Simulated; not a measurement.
# SiC (P6_3mc): F_C, q = −1, part 2 of 2

Wanted: the geometry of F_C at charge −1 in SiC (P6_3mc), and the states that it brings. We take a cell of 108 host atoms with 1 C taken out and 1 F put in.

Plane-wave PAW DFT, r2SCAN; relaxation and single points of a defect supercell at fixed charge in a uniform background.

So far: Starting point; Relaxation, r2SCAN.

## Step 2: Relaxation, r2SCAN (continued)

Level of this step: plane-wave PAW DFT, r2SCAN; relaxation of all atoms of a defect supercell at fixed charge in a uniform background; PAW set soft_1.

Step by step:

```
step  energy less that of the first step (eV)  largest force component (eV/Å)
   1                                   0.0000                          4.6393
   2                                  -3.9667                          2.3591
   3                                  -5.5430                          0.8879
   4                                  -5.7623                          1.1630
   5                                  -6.0376                          0.6609
   6                                  -6.1779                          1.2305
   7                                  -6.4599                          0.7716
   8                                  -6.5168                          0.3053
   9                                  -6.4825                          0.7915
  10                                  -6.5465                          0.1267
  11                                  -6.5214                          0.2923
  12                                  -6.5523                          0.0500
  13                                  -6.5486                          0.0848
  14                                  -6.5536                          0.0226
  15                                  -6.5539                          0.0113
```

Relaxation steps 9, 11, 13 were tried and not accepted.

The atoms that moved most (Å, from the sites as typed, ahead of the random displacement, the mean shift of all atoms taken out):

```
 atom      dx      dy      dz  length
  F59   0.722   0.169  -0.490   0.889
 Si89   0.315  -0.103  -0.152   0.364
Si101  -0.032   0.246  -0.038   0.250
 Si53  -0.008   0.032   0.243   0.246
 Si51  -0.225  -0.072  -0.058   0.243
  C56   0.058   0.046   0.131   0.151
  C93  -0.104  -0.065  -0.079   0.145
  C92   0.073  -0.015  -0.075   0.106
```

The largest force component ends at 0.0113 eV/Å, within the tolerance of 0.02 eV/Å. The energy fell by 6.55 eV, counted from the randomly displaced start.

Neighbours of F59 at the end:

```
 atom  distance (Å)
 Si89         1.648
Si101         2.010
 Si53         2.493
  C95         2.505
 Si51         2.517
  C92         2.530
 C107         2.701
 C104         2.719
 Si50         2.724
```

## Step 3: Levels and charges at this geometry

The relaxed structure is kept and the sampling changed to a 2×2×2 shifted mesh. This run also reports how far each state near the gap is spread, and the spin density at the nuclei.

The sampling is now a 2×2×2 shifted mesh.

Input file qm1_M2.point/input.yaml:

```yaml
crystal:
  checkpoint: "../qm1_M2.relax.run"
  host: checkpoint
total_charge: -1
basis:
  ecutwfc: 500
  xc_grid: 2
hamiltonian:
  xc: r2scan
  pseudopotentials: { kind: paw, paw: { folder: soft_1 } }
kpoints:
  mp_grid: { grid: [2, 2, 2], shift: [0.5, 0.5, 0.5] }
magnetization:
  spin_polarized: true
  initial_magnetization: 2
  spin_locking: { lock_magnetization: hard }
scf:
  occupations: { method: fermi_dirac, width: 0.01 }
  max_iter: 100
output:
  forces: true
  eigenvalues: true
  charged_corrections:
    epsilon: [7.09, 7.09, 7.35]
    static_epsilon: [10.43, 10.43, 10.95]
    defect_position: [0.555556, 0.444444, 0.541528]
  eigenstates: { localisation: true }
  populations: true
  efg: {}
  band_densities: [{ bands: [v1, v1] }, { bands: [c1, c1] }]
  write_density: true
  write_potential: true
  volumetric_format: npy
checkpoint:
  read: "../qm1_M2.relax.run"
  write: "../qm1_M2.point.run"
  compress: false
  write_wavefunctions: false
  write_every: 100000
```

Command:

```
dft run input.yaml --threads 4 --pin off --max-ram 15073MiB --backend cpu --events-out ev --progress --plain --runs-dir out
```

Numbers of over 12 decimals in the logs are rounded to 6 here.

What it wrote:

```text
[...]
crystal.checkpoint: the structure is that of <dir>, a `relax` run, at its step 15: its result, under r2scan at a charge of -1 e; 108 atoms read, 0 with a starting moment; crystal.structure_sha256 for this input is
[...]
Crystal: 108 atoms, lattice volume = 1116.095 Å³
Basis set: ecut = 500 eV, 28399 PW (Γ), exchange–correlation on 144×144×240 points (8 copies of the dense FFT grid, shifted against one another)
Bands: 327, of which v1, the nominal top of the filled ones, is band 218 counted from 1 (217 counted from 0)
Symmetry: 1 space group operations
[...]
k-points: 4 of 8 (time reversal used)
[...]
Stability of the state it starts from, as read at its close in the collinear treatment: not read, because the mixer in use, unlike msr1, does not test its closes by its own steps (another_mixer); its run was given moments
Starting moments: Σ|m| = 2 μB on 108 of 108 sites; this step starts from the density that it was given
[...]
SCF iter   1: F=—  HF=-48672.492191 eV  |F-HF|=—  |Δ(HF+E_count)|=         —  Δρ=1.51e-3 (↑1.51e-3 ↓1.51e-3)  dr2=9.54e-2  dr2_τ=1.09e-3  dr2_m=2.22e-3  M=2.000 μB ∫|m|=2.117 μB  β_m=1.20  ethr=2.23e-5  ⟨swp⟩=7.8  Hψ=20031  notcnv=0
[...]
spin=Collinear: Kerker preconditioning applied to the charge; magnetization (m = ρ↑ − ρ↓) channel mixes plain (no charge-response kernel on spin).
SCF iter   2: F=—  HF=-48672.507222 eV  |F-HF|=—  |Δ(HF+E_count)|=   1.50e-2  Δρ=1.08e-3 (↑1.08e-3 ↓1.08e-3)  dr2=6.21e-2  dr2_τ=1.10e-4  dr2_m=1.77e-4  M=2.000 μB ∫|m|=2.122 μB  β_m=1.20  ethr=2.19e-5  ⟨swp⟩=4.2  Hψ=5670  notcnv=0  κ⁻¹=1.0e0(r=1)
[...]
SCF iter  12: F=-48672.507749 eV  HF=-48672.507749 eV  |F-HF|=1.39e-9  |Δ(HF+E_count)|=   3.45e-9  Δρ=5.05e-7 (↑5.05e-7 ↓4.65e-7)  dr2=1.07e-8  dr2_τ=3.94e-11  dr2_m=3.66e-10  M=2.000 μB ∫|m|=2.130 μB  ethr=8.03e-12  ⟨swp⟩=8.0  Hψ=12599  notcnv=0
SCF 1 converged in 12 iterations: F = -48672.507749 eV  dr2 = 1.07e-8
[...]
this state was not tested for a lower state beside it, because the mixer in use, unlike msr1, does not test its closes by its own steps (another_mixer; see scf.mixing.algorithm and scf.lower_state_search)
SCF converged after 12 iterations
Magnetization: 2.0000 μB (219.0000 up, 217.0000 down)
Absolute magnetization: 2.1354 μB (∫|ρ↑−ρ↓|, with the PAW one-centre terms)
[...]
Per-site moments (μB) at R_I (Å): [(0.00188458, 0.775521), (0.00293039, 0.774590), (0.0026532, 0.775626), [... 105 left out ...]
Free energy (F): -48672.507749 eV
[...]
Internal energy: -48672.503274 eV  (E = F + TS)
E sigma→0 (E₀):  -48672.505511 eV
Entropy (-TS):   -0.004475 eV (-0.041 meV/atom)
Fermi energy:    12.079957 (↑ 12.156270, ↓ 10.840204) eV
[...]
--- Forces (eV/Å), atoms counted from 1 ---
  atom   1  Si     0.06007981    -0.05113313     0.08197932
  atom   2  Si     0.01260178     0.01986926     0.00859842
  [... 20 atoms left out ...]
  atom  23  C     -0.03106405     0.04483152     0.02879256
  [... 23 atoms left out ...]
  atom  47  C     -0.06574777     0.14020688    -0.02092354
  [... 3 atoms left out ...]
  atom  51  Si     0.07024325    -0.25657655     0.23251571
  [... 1 atom left out ...]
  atom  53  Si     0.00409673     0.05870872    -0.11090657
  [... 2 atoms left out ...]
  atom  56  C      0.05537039    -0.09326141    -0.06358299
  [... 2 atoms left out ...]
  atom  59  F      0.06961918    -0.02753046     0.07018060
  [... 29 atoms left out ...]
  atom  89  Si     0.02554689    -0.10553852    -0.00001307
  [... 3 atoms left out ...]
  atom  93  C     -0.11427254     0.02101868    -0.16205912
  [... 7 atoms left out ...]
  atom 101  Si    -0.21830100    -0.02816049    -0.22581192
  [... 5 atoms left out ...]
  atom 107  C      0.04421703    -0.00681582     0.04217430
  [... 1 atom left out ...]
  max |Σ_I F_I| component: 4.90e-2 eV/Å
--- PAW observables at the nuclei: V_zz in 10²¹ V/m², potentials from the cell's mean, atoms counted from 1 ---
  [... 44 lines on atoms farther from the defect left out ...]
  atom  23  C  V_zz =    +0.352858   η = 0.8937   by run symmetry: allowed
            electrostatic potential = -418.700527 V   contact ρ = 865.654960 e/Å³   contact ρ_s (e/Å³): all electrons +0.182586, valence +0.174825
  [... 46 lines on atoms farther from the defect left out ...]
  atom  47  C  V_zz =    +0.539437   η = 0.6199   by run symmetry: allowed
[...]
atom  51  Si V_zz =    +2.279089   η = 0.8234   by run symmetry: allowed
[...]
atom  53  Si V_zz =    -2.644144   η = 0.7756   by run symmetry: allowed
[...]
atom  56  C  V_zz =    +1.107390   η = 0.1478   by run symmetry: allowed
[...]
atom  59  F  V_zz =   +13.440050   η = 0.1051   by run symmetry: allowed
[...]
atom  89  Si V_zz =    +8.436810   η = 0.1361   by run symmetry: allowed
[...]
atom  93  C  V_zz =    +0.943722   η = 0.2534   by run symmetry: allowed
[...]
atom 101  Si V_zz =    +6.002254   η = 0.1352   by run symmetry: allowed
[...]
atom 107  C  V_zz =    +0.538459   η = 0.9402   by run symmetry: allowed
[...]
F Makov-Payne    = n/a  (the rows are of the electrons' constant alone; dft place-levels tells what screens the charge)
[...]
--- Band table (eV; the first three rows and the last of 8) ---
[...]
[... further k-points left out ...]
--- Löwdin populations: 108 sites ---
  site symbol       q [e]    m [muB]
     0     Si      2.9416     0.0080
     1     Si      2.9570     0.0126
  [... 20 atoms left out ...]
    22      C      4.9803     0.0124
  [... 23 atoms left out ...]
    46      C      4.9874     0.0173
  [... 3 atoms left out ...]
    50     Si      3.2658     0.0520
  [... 1 atom left out ...]
    52     Si      3.2561     0.0471
  [... 2 atoms left out ...]
    55      C      4.9426     0.0107
  [... 2 atoms left out ...]
    58      F      7.4324     0.0247
  [... 29 atoms left out ...]
    88     Si      2.7723     0.0631
  [... 3 atoms left out ...]
    92      C      4.9348     0.0133
  [... 7 atoms left out ...]
   100     Si      3.0839     0.4381
  [... 5 atoms left out ...]
   106      C      4.9757    -0.0007
  [... 1 atom left out ...]
  spilling = 0.010654 (of n_electrons = 436.000000)
--- Band densities, each state counted as filled ---
  window                                       electrons  max residual (eV)  cut levels
  bands: [v1, v1]                    1.000000 + 1.000000             3.0e-4           0
  bands: [c1, c1]                    1.000000 + 1.000000             1.8e-4           0
```

Run time: 11 min. Hardware: 4 threads of Arm Neoverse V1, shared host; peak memory 9.3 GiB.

In the SCF lines HF is the Harris–Foulkes energy and dr2 the Hartree energy of the density residual, in eV; the loop may stop once dr2 is under the threshold and the program's other checks hold. Hψ counts applications of the Hamiltonian.

Under r2SCAN at a 2×2×2 shifted mesh the largest force component on this structure is 0.26 eV/Å, so it isn't at rest in these settings.

States next to the filling edge at the first k-point, on the run's own zero (eigenstates.tsv). The participation number counts the atoms that a state is spread over, of 108; bands count from 0.

```
spin  band  energy (eV)  occupation  participation  largest share on  share
down   211        8.722        1.00           68.8               C32   0.03
down   212        8.805        1.00           78.4               C56   0.02
down   213        8.906        1.00           74.3               C94   0.03
down   214        8.947        1.00           75.3               C55   0.02
down   215        9.063        1.00           76.0               C31   0.02
down   216        9.675        1.00           11.1              Si51   0.19
down   217       12.035        0.00           41.1             Si101   0.09
down   218       12.249        0.00           96.6              Si28   0.02
down   219       12.434        0.00           69.8              Si88   0.03
down   220       12.597        0.00           90.6              Si53   0.02
down   221       12.719        0.00           39.6              Si53   0.10
  up   213        8.891        1.00           73.6               C94   0.03
  up   214        8.931        1.00           73.8               C55   0.03
  up   215        9.049        1.00           75.7               C31   0.02
  up   216        9.551        1.00           12.9              Si51   0.17
  up   217       11.435        1.00           13.6             Si101   0.23
  up   218       12.149        0.68           96.7              Si51   0.03
  up   219       12.337        0.00           67.3              Si88   0.03
  up   220       12.473        0.00           85.2              Si53   0.04
  up   221       12.560        0.00           44.0              Si51   0.08
  up   222       12.708        0.00           71.0              Si53   0.05
  up   223       12.900        0.00           71.3             Si101   0.05
```

Valence electrons by atom (Löwdin), nearest atoms first, with the excess over far atoms of the same element, which can also hold differences between inequivalent host sites (the log counts sites from 0):

```
 atom  distance from the centre (Å)  electrons  excess
  F59                          0.89      7.432       -
 Si53                          1.81      3.256   0.302
 Si51                          1.85      3.266   0.312
Si101                          2.13      3.084   0.130
 Si89                          2.25      2.772  -0.182
  C56                          2.93      4.943  -0.039
  C93                          2.95      4.935  -0.047
  C47                          3.03      4.987   0.006
```

The largest moments in the atoms' spheres: Si101 0.09, F59 0.03, C11 0.02, C45 0.02, Si77 0.02, C71 0.01 μB.

Contact couplings A = (2/3) μ0 ge μB gN μN ρs / (2S h), for each element's most abundant magnetic isotope:

```
 atom  isotope  distance from the centre (Å)  contact spin density (e/Å³)  A (MHz)
  F59      19F                          0.89                         1.22    379.3
Si101     29Si                          2.13                         2.31   -151.8
 Si77     29Si                          4.72                        0.610    -40.2
  C71      13C                          3.15                        0.407     33.9
  C11      13C                          3.11                        0.289     24.1
 Si50     29Si                          3.11                        0.363    -23.9
 Si51     29Si                          1.85                        0.330    -21.7
 Si89     29Si                          2.25                        0.320    -21.1
  C45      13C                          3.13                        0.250     20.8
  C47      13C                          3.03                        0.219     18.3
```

Spin density in the ac plane at fractional y = 0.444, through the centre, with atoms of Si and C and F within 0.45 Å of it.

Ten even steps from '0' (-0.41 × 1e-2 e/Å³) to '9' (2.28 × 1e-2 e/Å³), each cell a mean:
```
11122222211122222211222222
11111111111111111111111111
11111111111111111111111111
11111111111111111111111111
11122222211111122111222222
11122332211111222111222222
11112333211111222211223322
11111122222321222211122112
11222212234653211111111111
11122322223432111111111111
21111332111000022112122122
22222222234321179632223233
22221111234432123222111111
11111111111111111111111111
11112222111111222211122222
11122111111112222211122111
11222111111111112211121111
11222111111111111111111111
11111111111111111111111111
22111112222111122221111122
22221111222211112222211112
12111111112111111122111111
11111111111111111111111111
11122222211222222111222222
```
Columns run along a (9.2 Å), rows up along c (15.1 Å). Atoms in or near the plane, at fractional coordinates: Si at (0.23, 0.34), Si at (0.22, 0.67), C at (0.23, 0.21), C at (0.22, 0.54), Si at (0.56, 0.34), Si at (0.53, 0.66), C at (0.56, 0.21), F at (0.64, 0.51), Si at (0.90, 0.33), Si at (0.88, 0.67), C at (0.89, 0.21), C at (0.90, 0.54).

Valence density in the ac plane at fractional y = 0.444, through the centre, with atoms of Si and C and F within 0.45 Å of it. It is the smooth field of the valence electrons, not physical close to the nuclei.

Values in units of 1e0 e/Å³, 13 rows by 16 columns, each cell a mean:
```
0.3 0.3 0.1 0.1 0.1 0.2 0.3 0.2 0.1 0.1 0.2 0.3 0.2 0.1 0.1 0.1
0.6 0.6 0.2 0.1 0.1 0.4 0.6 0.3 0.1 0.1 0.3 0.6 0.4 0.1 0.1 0.2
0.3 0.3 0.2 0.1 0.1 0.3 0.4 0.2 0.1 0.1 0.2 0.4 0.3 0.1 0.1 0.2
0.4 0.4 0.3 0.2 0.3 0.4 0.4 0.4 0.2 0.2 0.4 0.5 0.4 0.3 0.2 0.3
0.3 0.3 0.4 0.3 0.3 0.3 0.3 0.4 0.2 0.3 0.3 0.3 0.3 0.3 0.3 0.4
0.3 0.2 0.8 1.4 1.1 0.4 0.3 0.3 0.3 0.6 1.0 0.3 0.2 0.9 1.4 1.0
0.4 0.3 0.6 0.8 0.7 0.4 0.3 0.2 0.2 2.6 5.8 1.3 0.3 0.7 0.9 0.7
0.3 0.3 0.2 0.2 0.2 0.3 0.4 0.3 0.2 0.2 0.3 0.3 0.3 0.2 0.2 0.2
0.4 0.4 0.4 0.2 0.3 0.4 0.4 0.4 0.3 0.2 0.4 0.4 0.4 0.4 0.2 0.4
0.2 0.2 0.5 1.0 0.8 0.3 0.1 0.3 0.9 1.0 0.4 0.1 0.2 0.6 1.0 0.6
0.4 0.3 0.8 1.3 1.1 0.5 0.3 0.6 1.2 1.2 0.7 0.3 0.4 1.0 1.3 0.9
0.2 0.3 0.2 0.1 0.1 0.2 0.3 0.2 0.1 0.1 0.2 0.3 0.2 0.2 0.1 0.2
0.6 0.7 0.3 0.1 0.2 0.5 0.7 0.4 0.1 0.1 0.3 0.7 0.5 0.2 0.1 0.2
```
Columns run along a (9.2 Å), rows up along c (15.1 Å). Atoms in or near the plane, at fractional coordinates: Si at (0.23, 0.34), Si at (0.22, 0.67), C at (0.23, 0.21), C at (0.22, 0.54), Si at (0.56, 0.34), Si at (0.53, 0.66), C at (0.56, 0.21), F at (0.64, 0.51), Si at (0.90, 0.33), Si at (0.88, 0.67), C at (0.89, 0.21), C at (0.90, 0.54).

Electrostatic potential energy in the ac plane at fractional y = 0.444, through the centre, with atoms of Si and C and F within 0.45 Å of it. With pseudopotentials it is smooth inside the atoms' cores, unlike the true potential.

Ten even steps from '_' (-28 eV) to '@' (13 eV), each cell a mean:
```
%%####%%@@@@@@@@%%%%##%%%%@@@@@@@@%%####%%@@@@@@@@@@
@@@@@@@@@@@@@@@@@@@@@@@@@@@@@@@@@@@@@@@@@@@@@@@@@@@@
%%%%%%@@@@@@@@@@@@%%%%%%@@@@@@@@@@@@%%%%@@@@@@@@@@@@
##**##%%@@@@@@@@%%##**##%%@@@@@@%%##****%%@@@@@@@@%%
######%%@@@@@@@@%%####%%%%@@@@@@%%##****%%@@@@@@@@%%
@@@@@@@@@@@@@@@@@@@@@@@@@@@@@@@@@@@@@@@@@@@@@@@@@@@@
@@@@@@%%**====**%%@@@@%%##++++##%%@@@@@@@@##++==**%%
%%@@%%++..==--..**%%%%**::::--..**%%%%%%##::::==..==
%%@@@@**::::::--##@@@@##::::::..**@@@@@@%%--::::..++
@@@@@@@@##++++##@@@@@@@@%%##**##@@@@@@@@@@%%**++**%%
@@@@@@%%--____--%%%%%%%%@@@@@@%%**##%%@@@@##..____**
##**####++::::++##**++##%%@@%%::____==##%%##--..::**
%%####%%@@@@@@@@@@%%%%%%@@@@@@**====######%%@@@@@@@@
@@@@@@@@@@@@@@@@@@@@@@@@@@@@@@@@@@@@@@@@@@@@@@@@@@@@
@@@@@@%%##====**%%%%%%%%%%**====##%%@@@@@@%%**++**%%
%%@@%%##..--==..++%%@@%%++..==--..##%%@@%%--..==::--
%%@@@@##--..::::**%%@@%%**::::::--##@@@@%%==..::..==
@@@@@@@@%%**++##@@@@@@@@@@##++**%%@@@@@@@@%%**++**%%
@@%%@@%%==____::%%@@%%@@##::____++%%@@%%@@**..__..##
##**##%%**::::++%%##**####==::::**%%##**####::..--##
%%####%%@@@@@@@@%%####%%%%@@@@@@@@%%####%%@@@@@@@@@@
@@@@@@@@@@@@@@@@@@@@@@@@@@@@@@@@@@@@@@@@@@@@@@@@@@@@
%%%%%%@@@@@@@@@@@@%%%%%%@@@@@@@@@@@@%%%%@@@@@@@@@@@@
##**##%%@@@@@@@@%%##**##%%@@@@@@@@%%####%%@@@@@@@@%%
```
Columns run along a (9.2 Å; values clipped at the 3rd and 97th percentile), rows up along c (15.1 Å). Atoms in or near the plane, at fractional coordinates: Si at (0.23, 0.34), Si at (0.22, 0.67), C at (0.23, 0.21), C at (0.22, 0.54), Si at (0.56, 0.34), Si at (0.53, 0.66), C at (0.56, 0.21), F at (0.64, 0.51), Si at (0.90, 0.33), Si at (0.88, 0.67), C at (0.89, 0.21), C at (0.90, 0.54).

From the caveats of place-levels on the r2SCAN run of this state at a 2×2×2 shifted mesh, each cut to its opening words:

- charge −1 (2 μB): it parts from the run at its places by a charge that spreads by about 3.7 Å along one vector (1.4 Å or more is wide), by its potential at epsilon [7.09, 7.09, [...]
- charge −1 (2 μB): its alignment with the host at atomic sites is doubtful: the mean over the far sites moves by -0.1035 eV from their farther parts to their nearer, more than [...]
- charge −1 (2 μB): the host's ions (past the first shell or, of a walk that freed a part, those that it held) aren't shown at rest: they stand up to 0.156 Å off their sites, 0.43 [...]
- charge −1 (2 μB): its moments are held at its close (magnetization.spin_locking), by a field of 0.076 eV a Bohr magneton, and its energy and levels are of the state that this [...]
- charge −1 (2 μB): flagged: stability check not made

## Step 4: Results

```json
{
 "charge": "−1",
 "total moment": "2.00 μB, locked in the input",
 "energy over the lowest state of this charge, uncorrected": "0.30 eV",
 "energy gained in the first finished relaxation of this state as set up": "6.55 eV, from the randomly displaced start",
 "largest displacement from the ideal sites": "0.89 Å",
 "neighbours of F59": "Si 1.65, Si 2.01, Si 2.49, C 2.50, Si 2.52, C 2.53 Å",
 "move of F59 off its site": "0.89 Å",
 "states at the filling edge": "filled in part"
}
```

At charge −1 the cell relaxes by 6.55 eV from its start (a figure that depends in part on that start) in its first finished relaxation; after the last one (r2SCAN) atoms stand up to 0.89 Å from the ideal sites. place-levels (r2SCAN) holds charge −1 at 0 μB (lowest) and 2 μB (0.25 eV over the lowest), and puts (0/−1) at 2.59 eV (with band filling) above the valence top, with a gap of 2.37 eV. Another run of this charge, with another spin or start, lies 0.30 eV lower under r2SCAN at a 2×2×2 shifted mesh, so this is not the ground state. The energy fell by 6.554 eV from the randomly displaced start; against the sites as typed, F59 ends farthest off, by 0.89 Å, once the mean shift is taken out. F59 ends 0.89 Å from where it was put, so the defect's name tells the start alone. Under r2SCAN at a 2×2×2 shifted mesh, some levels at the filling edge are filled in part, under a smearing of 0.01 eV. Under r2SCAN the spin or a carrier reads as spread out; as far as it is, those hyperfine couplings shrink as the cell grows and aren't those of a centre alone. Limits: r2SCAN makes the gap too small and tends to spread out bound carriers; force components of up to 0.26 eV/Å remain in a run at the final settings.

[Logs are printed without paths, hosts, clocks, repeated set-up lines and the standing remarks that a program may print on its own settings, such as how far it seeks lower states.]

[Hosts, paths, dates, database ids (printed as entryN), source tags and the programs' standing remarks are cut or masked in the printed files.]

[A defect's name tells the site on which it was built; relaxed atoms can leave that site.]

[For some hosts the program warned that the k-mesh of the response run may be too coarse for force constants and the static dielectric constant; such warnings are not shown here.]
